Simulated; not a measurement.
# V_La (0) in a 90-atom cell of La2O3 (P-3m1)

One charge state (0) of a vacancy in La2O3 (P-3m1), run in a cell of 90 host atoms with 1 La taken out.

Calculated with an electronic-structure code; plane-wave PAW DFT, PBEsol; relaxation and single points of a defect supercell.

### 1. Set-up

The cell holds 89 atoms: 35 La and 54 O. Its edges and angles: a = 11.719 Å, b = 11.719 Å, c = 12.082 Å, α = 90.0°, β = 90.0°, γ = 120.0°. It derives from La2O3 (space group P-3m1). Nearest the centre at fractional (0.556, 0.444, 0.377): O73 at 2.35 Å, O34 at 2.35 Å, O43 at 2.35 Å, O42 at 2.42 Å, O79 at 2.70 Å, O89 at 2.70 Å, O49 at 2.70 Å, O47 at 3.62 Å.

Structure file:

```xyz
89
Lattice="11.7186 0.0000 0.0000 -5.8593 10.1486 0.0000 0.0000 0.0000 12.0821" Properties=species:S:1:pos:R:3 pbc="T T T"
La    1.9531    1.1276    4.5587
La    0.0000    2.2552    1.4823
O     1.9531    1.1276    2.1385
O     0.0000    2.2552    3.9025
O     0.0000    0.0000    0.0000
La    1.9531    1.1276   10.5997
La    0.0000    2.2552    7.5234
O     1.9531    1.1276    8.1795
O     0.0000    2.2552    9.9435
O     0.0000    0.0000    6.0410
La    0.0000    4.5105    4.5587
La   -1.9531    5.6381    1.4823
O     0.0000    4.5105    2.1385
O    -1.9531    5.6381    3.9025
O    -1.9531    3.3829    0.0000
La    0.0000    4.5105   10.5997
La   -1.9531    5.6381    7.5234
O     0.0000    4.5105    8.1795
O    -1.9531    5.6381    9.9435
O    -1.9531    3.3829    6.0410
La   -1.9531    7.8934    4.5587
La   -3.9062    9.0210    1.4823
O    -1.9531    7.8934    2.1385
O    -3.9062    9.0210    3.9025
O    -3.9062    6.7657    0.0000
La   -1.9531    7.8934   10.5997
La   -3.9062    9.0210    7.5234
O    -1.9531    7.8934    8.1795
O    -3.9062    9.0210    9.9435
O    -3.9062    6.7657    6.0410
La    5.8593    1.1276    4.5587
La    3.9062    2.2552    1.4823
O     5.8593    1.1276    2.1385
O     3.9062    2.2552    3.9025
O     3.9062    0.0000    0.0000
La    5.8593    1.1276   10.5997
La    3.9062    2.2552    7.5234
O     5.8593    1.1276    8.1795
O     3.9062    2.2552    9.9435
O     3.9062    0.0000    6.0410
La    1.9531    5.6381    1.4823
O     3.9062    4.5105    2.1385
O     1.9531    5.6381    3.9025
O     1.9531    3.3829    0.0000
La    3.9062    4.5105   10.5997
La    1.9531    5.6381    7.5234
O     3.9062    4.5105    8.1795
O     1.9531    5.6381    9.9435
O     1.9531    3.3829    6.0410
La    1.9531    7.8934    4.5587
La    0.0000    9.0210    1.4823
O     1.9531    7.8934    2.1385
O     0.0000    9.0210    3.9025
O     0.0000    6.7657    0.0000
La    1.9531    7.8934   10.5997
La    0.0000    9.0210    7.5234
O     1.9531    7.8934    8.1795
O     0.0000    9.0210    9.9435
O     0.0000    6.7657    6.0410
La    9.7655    1.1276    4.5587
La    7.8124    2.2552    1.4823
O     9.7655    1.1276    2.1385
O     7.8124    2.2552    3.9025
O     7.8124    0.0000    0.0000
La    9.7655    1.1276   10.5997
La    7.8124    2.2552    7.5234
O     9.7655    1.1276    8.1795
O     7.8124    2.2552    9.9435
O     7.8124    0.0000    6.0410
La    7.8124    4.5105    4.5587
La    5.8593    5.6381    1.4823
O     7.8124    4.5105    2.1385
O     5.8593    5.6381    3.9025
O     5.8593    3.3829    0.0000
La    7.8124    4.5105   10.5997
La    5.8593    5.6381    7.5234
O     7.8124    4.5105    8.1795
O     5.8593    5.6381    9.9435
O     5.8593    3.3829    6.0410
La    5.8593    7.8934    4.5587
La    3.9062    9.0210    1.4823
O     5.8593    7.8934    2.1385
O     3.9062    9.0210    3.9025
O     3.9062    6.7657    0.0000
La    5.8593    7.8934   10.5997
La    3.9062    9.0210    7.5234
O     5.8593    7.8934    8.1795
O     3.9062    9.0210    9.9435
O     3.9062    6.7657    6.0410
```

The host's dielectric constants go in as inputs: (4.91, 4.91, 4.84) for the electrons alone, (26.30, 26.30, 27.07) with the ions, computed on the host (DFPT, PBEsol).

The cell's shortest repeat is 11.7 Å.

The run is spin-polarised, with the moment locked to 1 μB.

### 2. Relaxation, PBEsol

Each atom starts 0.05 Å or so off its site in a random direction: a symmetric start keeps its symmetry, and would miss off-centre moves and Jahn–Teller distortions. Forces are taken at one point at (¼, ¼, ¼). The electron count is odd, so at least one spin is unpaired; this run locks the moment at 1 μB.

q0_M1.relax/input.yaml reads:

```yaml
crystal:
  lattice:
    - [3.90620401, -3.0e-08, 0.0]
    - [-1.95310198, 3.38287192, 0.0]
    - [0.0, 0.0, 6.04102513]
  atoms:
    - { symbol: La, position: [0.66666667, 0.33333333, 0.75461999] }
    - { symbol: La, position: [0.33333333, 0.66666667, 0.24538001] }
    - { symbol: O, position: [0.66666667, 0.33333333, 0.35399673] }
    - { symbol: O, position: [0.33333333, 0.66666667, 0.64600327] }
    - { symbol: O, position: [0.0, 0.0, 0.0] }
  supercell: [3, 3, 2]
  defects: [{ vacancy: 40 }]
basis:
  ecutwfc: 420
  xc_grid: 2
hamiltonian:
  xc: pbesol
  pseudopotentials: { kind: paw, paw: { folder: soft_1 }, xc_functional: pbe }
kpoints:
  mp_grid: { grid: [1, 1, 1], shift: [0.25, 0.25, 0.25] }
magnetization:
  spin_polarized: true
  initial_magnetization: 1
  spin_locking: { lock_magnetization: hard }
scf:
  occupations: { method: fixed }
  max_iter: 80
output:
  forces: true
  charged_corrections: { epsilon: [4.91, 4.91, 4.84], static_epsilon: [26.3, 26.3, 27.07] }
relax:
  f_tol: 0.02
  max_steps: 80
  random_displacement: { amplitude: 0.05, seed: 3943 }
checkpoint:
  write: "../q0_M1.relax.run"
  compress: false
  write_wavefunctions: true
  write_every: 100000
```

Launch:

```bash
$ dft run input.yaml --threads 32 --pin off --max-ram 56524MiB --backend cuda --events-out ev --progress --plain --runs-dir out --max-vram 78GiB
```

What it wrote:

```text
[... repeated set-up lines and file paths are left out, and long positions are rounded to six places ...]
Engine: dft, aarch64-unknown-linux-gnu
[...]
Pseudopotential: La, paw, valence charge 11, recommended cutoff 420 eV (normal), soft_1/La.paw
Pseudopotential: O, paw, valence charge 6, recommended cutoff 420 eV (normal), soft_1/O.paw
Functional definition: PBEsol
[...]
Crystal: 89 atoms, lattice volume = 1436.890 Å³
Basis set: ecut = 420 eV, 28079 PW (Γ), exchange–correlation on 160×160×162 points (8 copies of the dense FFT grid, shifted against one another)
Bands: 444, of which v1, the nominal top of the filled ones, is band 355 counted from 1 (354 counted from 0)
[...]
k-points: 1
[...]
SCF 1 converged in 61 iterations: F = -246095.998661 eV  dr2 = 7.47e-7
[...]
relax step   1: F+E_penalty+E_count = -246095.99866107 eV  Δ(F+E_penalty+E_count) = +0.000e0 eV  max|allowed force component| = 1.229e0 eV/Å  Δτ_max = 0.0000 Å  (61 SCF iters, dr2 threshold 1.00e-5 eV [...]
[... the SCF cycles and remarks between the steps are left out from here to the last step ...]
relax step   9: F+E_penalty+E_count = -246098.08212280 eV  Δ(F+E_penalty+E_count) = -1.820e-3 eV  max|allowed force component| = 5.286e-2 eV/Å  Δτ_max = 0.0200 Å  (15 SCF iters, dr2 threshold 4.05e-7  [...]
relax step  10: F+E_penalty+E_count = -246098.08308672 eV  Δ(F+E_penalty+E_count) = -9.639e-4 eV  max|allowed force component| = 2.578e-2 eV/Å  Δτ_max = 0.0089 Å  (15 SCF iters, accepted)
[...]
relax step  11: F+E_penalty+E_count = -246098.08350769 eV  Δ(F+E_penalty+E_count) = -4.210e-4 eV  max|allowed force component| = 9.715e-3 eV/Å  Δτ_max = 0.0032 Å  (14 SCF iters, accepted)
[...]
```

The job ended after 22 s (1 × NVIDIA GB200 with 32 threads of Arm Neoverse V2, shared host; peak memory 2.4 GiB).

The steps of the relaxation:

| step | energy less that of the first step (eV) | largest force component (eV/Å) |
| --- | --- | --- |
| 1 | 0.0000 | 1.2285 |
| 2 | -1.2664 | 0.7778 |
| 3 | -1.7536 | 0.3535 |
| 4 | -1.8888 | 0.1680 |
| 5 | -1.9666 | 0.1774 |
| 6 | -2.0341 | 0.1774 |
| 7 | -2.0557 | 0.1576 |
| 8 | -2.0816 | 0.0563 |
| 9 | -2.0835 | 0.0529 |
| 10 | -2.0844 | 0.0258 |
| 11 | -2.0848 | 0.0097 |

The atoms that moved most (Å, from the sites as typed, ahead of the random displacement, the mean shift of all atoms taken out):

| atom | dx | dy | dz | length |
| --- | --- | --- | --- | --- |
| O42 | -0.004 | 0.003 | -0.946 | 0.946 |
| O89 | 0.009 | 0.270 | 0.158 | 0.313 |
| O49 | -0.235 | -0.135 | 0.154 | 0.312 |
| O79 | 0.229 | -0.136 | 0.155 | 0.308 |
| O74 | 0.218 | -0.119 | -0.084 | 0.262 |
| O44 | -0.215 | -0.121 | -0.082 | 0.260 |
| O84 | 0.011 | 0.239 | -0.089 | 0.256 |
| O43 | -0.099 | 0.064 | -0.056 | 0.131 |

The largest force component ends at 0.0097 eV/Å, within the tolerance of 0.02 eV/Å. The energy fell by 2.08 eV, counted from the randomly displaced start.

The atoms nearest to the centre after the run:

| atom | distance (Å) |
| --- | --- |
| O43 | 2.472 |
| O73 | 2.475 |
| O34 | 2.476 |
| O49 | 3.008 |
| O89 | 3.009 |
| O79 | 3.012 |
| O42 | 3.365 |
| O47 | 3.586 |

### 3. Levels and charges at this geometry

The relaxed structure is kept and the sampling changed to a 2×2×2 shifted mesh. This run also reports how far each state near the gap is spread, and the spin density at the nuclei.

The sampling is now a 2×2×2 shifted mesh.

q0_M1.point/input.yaml reads:

```yaml
crystal:
  checkpoint: "../q0_M1.relax.run"
  host: checkpoint
basis:
  ecutwfc: 420
  xc_grid: 2
hamiltonian:
  xc: pbesol
  pseudopotentials: { kind: paw, paw: { folder: soft_1 }, xc_functional: pbe }
kpoints:
  mp_grid: { grid: [2, 2, 2], shift: [0.5, 0.5, 0.5] }
magnetization:
  spin_polarized: true
  initial_magnetization: 1
  spin_locking: { lock_magnetization: hard }
scf:
  occupations: { method: fermi_dirac, width: 0.01 }
  max_iter: 80
output:
  forces: true
  eigenvalues: true
  charged_corrections:
    epsilon: [4.91, 4.91, 4.84]
    static_epsilon: [26.3, 26.3, 27.07]
    defect_position: [0.555556, 0.444444, 0.37731]
  eigenstates: { localisation: true }
  populations: true
  efg: {}
checkpoint:
  read: "../q0_M1.relax.run"
  write: "../q0_M1.point.run"
  compress: false
  write_wavefunctions: false
  write_every: 100000
```

What it wrote:

```text
crystal.checkpoint: the structure is that of <dir>, a `relax` run, at its step 11: its result, under pbesol at a charge of 0 e; 89 atoms read, 0 with a starting moment; crystal.structure_sha256 for th [...]
[...]
La: output.efg is read without spin–orbit coupling, which moves field gradients at and beside such atoms by some per cent and up to a factor of two; PAW files take it under magnetization.noncollinear  [...]
[...]
Crystal: 89 atoms, lattice volume = 1436.890 Å³
Basis set: ecut = 420 eV, 28079 PW (Γ), exchange–correlation on 160×160×162 points (8 copies of the dense FFT grid, shifted against one another)
[...]
SCF iter   1: F=—  HF=-246098.101988 eV  |F-HF|=—  |Δ(HF+E_count)|=         —  Δρ=8.79e-4 (↑5.51e-4 ↓8.79e-4)  dr2=2.33e-2  dr2_m=2.95e-3  M=1.000 μB ∫|m|=2.361 μB  β_m=0.30  ethr=3.10e-6  ⟨swp⟩=10.8  [...]
[...]
spin=Collinear: Resta preconditioning applied to the charge; magnetization (m = ρ↑ − ρ↓) channel mixes plain (no charge-response kernel on spin).
SCF iter   2: F=—  HF=-246098.100428 eV  |F-HF|=—  |Δ(HF+E_count)|=   1.56e-3  Δρ=8.25e-4 (↑5.88e-4 ↓8.25e-4)  dr2=2.23e-2  dr2_m=2.93e-3  M=1.000 μB ∫|m|=2.411 μB  β_m=0.29  ethr=3.10e-6  ⟨swp⟩=5.0   [...]
[...]
SCF 1 converged in 17 iterations: F = -246098.101446 eV  dr2 = 4.92e-9
[...]
SCF converged after 17 iterations
[...]
--- Löwdin populations: 89 sites ---
[...]
spilling = 0.002115 (of n_electrons = 709.000000)
[...]
```

Run time: 12 s. Hardware: 1 × NVIDIA GB200 with 32 threads; peak memory 4.1 GiB.

Under PBEsol at a 2×2×2 shifted mesh the largest force component on this structure is 0.05 eV/Å.

From eigenstates.tsv, first k-point; energies on the run's zero. The participation number counts the atoms that a state is spread over, of 89; bands count from 0.

| spin | band | energy (eV) | occupation | participation | largest share on | share |
| --- | --- | --- | --- | --- | --- | --- |
| down | 348 | 9.277 | 1.00 | 42.4 | O20 | 0.08 |
| down | 349 | 9.298 | 1.00 | 36.5 | O10 | 0.07 |
| down | 350 | 9.315 | 1.00 | 45.5 | O69 | 0.05 |
| down | 351 | 9.334 | 1.00 | 42.7 | O20 | 0.06 |
| down | 352 | 9.347 | 1.00 | 41.7 | O59 | 0.06 |
| down | 353 | 9.375 | 0.96 | 39.8 | O89 | 0.08 |
| down | 354 | 9.446 | 0.02 | 17.0 | O79 | 0.17 |
| down | 355 | 9.460 | 0.01 | 19.4 | O89 | 0.15 |
| down | 356 | 13.359 | 0.00 | 72.3 | La32 | 0.03 |
| down | 357 | 13.406 | 0.00 | 65.9 | La41 | 0.04 |
| down | 358 | 13.435 | 0.00 | 69.2 | La12 | 0.03 |
| up | 349 | 9.267 | 1.00 | 40.6 | O40 | 0.06 |
| up | 350 | 9.280 | 1.00 | 39.1 | O59 | 0.07 |
| up | 351 | 9.291 | 1.00 | 33.8 | O10 | 0.08 |
| up | 352 | 9.311 | 1.00 | 43.3 | O59 | 0.05 |
| up | 353 | 9.337 | 1.00 | 44.5 | O43 | 0.06 |
| up | 354 | 9.359 | 0.97 | 45.4 | O49 | 0.07 |
| up | 355 | 9.444 | 0.01 | 14.8 | O49 | 0.19 |
| up | 356 | 13.357 | 0.00 | 72.2 | La32 | 0.03 |
| up | 357 | 13.405 | 0.00 | 66.9 | La41 | 0.04 |
| up | 358 | 13.434 | 0.00 | 69.3 | La12 | 0.03 |
| up | 359 | 13.493 | 0.00 | 54.1 | La26 | 0.04 |

The largest moments in the atoms' spheres: O79 0.21, O89 0.21, O49 -0.19, O84 0.14, O44 -0.14, O74 0.13 μB.

From the caveats of place-levels on the PBEsol run of this state at a 2×2×2 shifted mesh, each cut to its opening words:

- charge 0 (1 μB): its displacements don't fall off away from the defect: farther atoms stand 0.031 Å off the host's places
- charge 0 (1 μB): its moments are held at its close (magnetization.spin_locking), by a field of 0.006 eV a Bohr magneton, and its energy and levels are of the state that this [...]

### 4. What came out

```json
{
 "charge": "0",
 "total moment": "1.00 μB, locked in the input",
 "energy over the lowest state of this charge, uncorrected": "0.03 eV",
 "energy gained in the first finished relaxation of this state as set up": "2.08 eV, from the randomly displaced start",
 "largest displacement from the ideal sites": "0.95 Å",
 "atoms nearest to the centre": "O 2.47, O 2.48, O 2.48, O 3.01, O 3.01, O 3.01 Å",
 "states at the filling edge": "filled in part",
 "largest moment in an atom's sphere": "0.21 μB on O79; 1 other comes within a tenth of that"
}
```

What this shows: With three holes on this vacancy, spin 3/2 (3 μB) is the likely ground state, so this state at a lower moment may be an excited one. place-levels (PBEsol) holds charge 0 at 3 μB (lowest) and 1 μB (0.03 eV over the lowest), and puts (+1/0) at -0.06 eV (with band filling) and (0/−1) at 0.09 eV above the valence top, with a gap of 3.77 eV. At charge 0 the cell relaxes by 2.08 eV from its start (a figure that depends in part on that start) in its first finished relaxation; after the last one (PBEsol) atoms stand up to 0.95 Å from the ideal sites. Another run of this charge, with another spin or start, lies 0.03 eV lower under PBEsol at a 2×2×2 shifted mesh, a margin that sampling or further relaxation can turn. The energy fell by 2.085 eV from the randomly displaced start; against the sites as typed, O42 ends farthest off, by 0.95 Å, once the mean shift is taken out. Under PBEsol at a 2×2×2 shifted mesh, some levels at the filling edge are filled in part, under a smearing of 0.01 eV. What this leaves open: PBEsol makes the gap too small and tends to spread out bound carriers; spin–orbit coupling, which can matter with heavy atoms, is left out.

[Logs are printed without paths, hosts, clocks, repeated set-up lines and the standing remarks that a program may print on its own settings, such as how far it seeks lower states.]

[Hosts, paths, dates, database ids (printed as entryN), source tags and the programs' standing remarks are cut or masked in the printed files.]

[A defect's name tells the site on which it was built; relaxed atoms can leave that site.]

[For some hosts the program warned that the k-mesh of the response run may be too coarse for force constants and the static dielectric constant; such warnings are not shown here.]
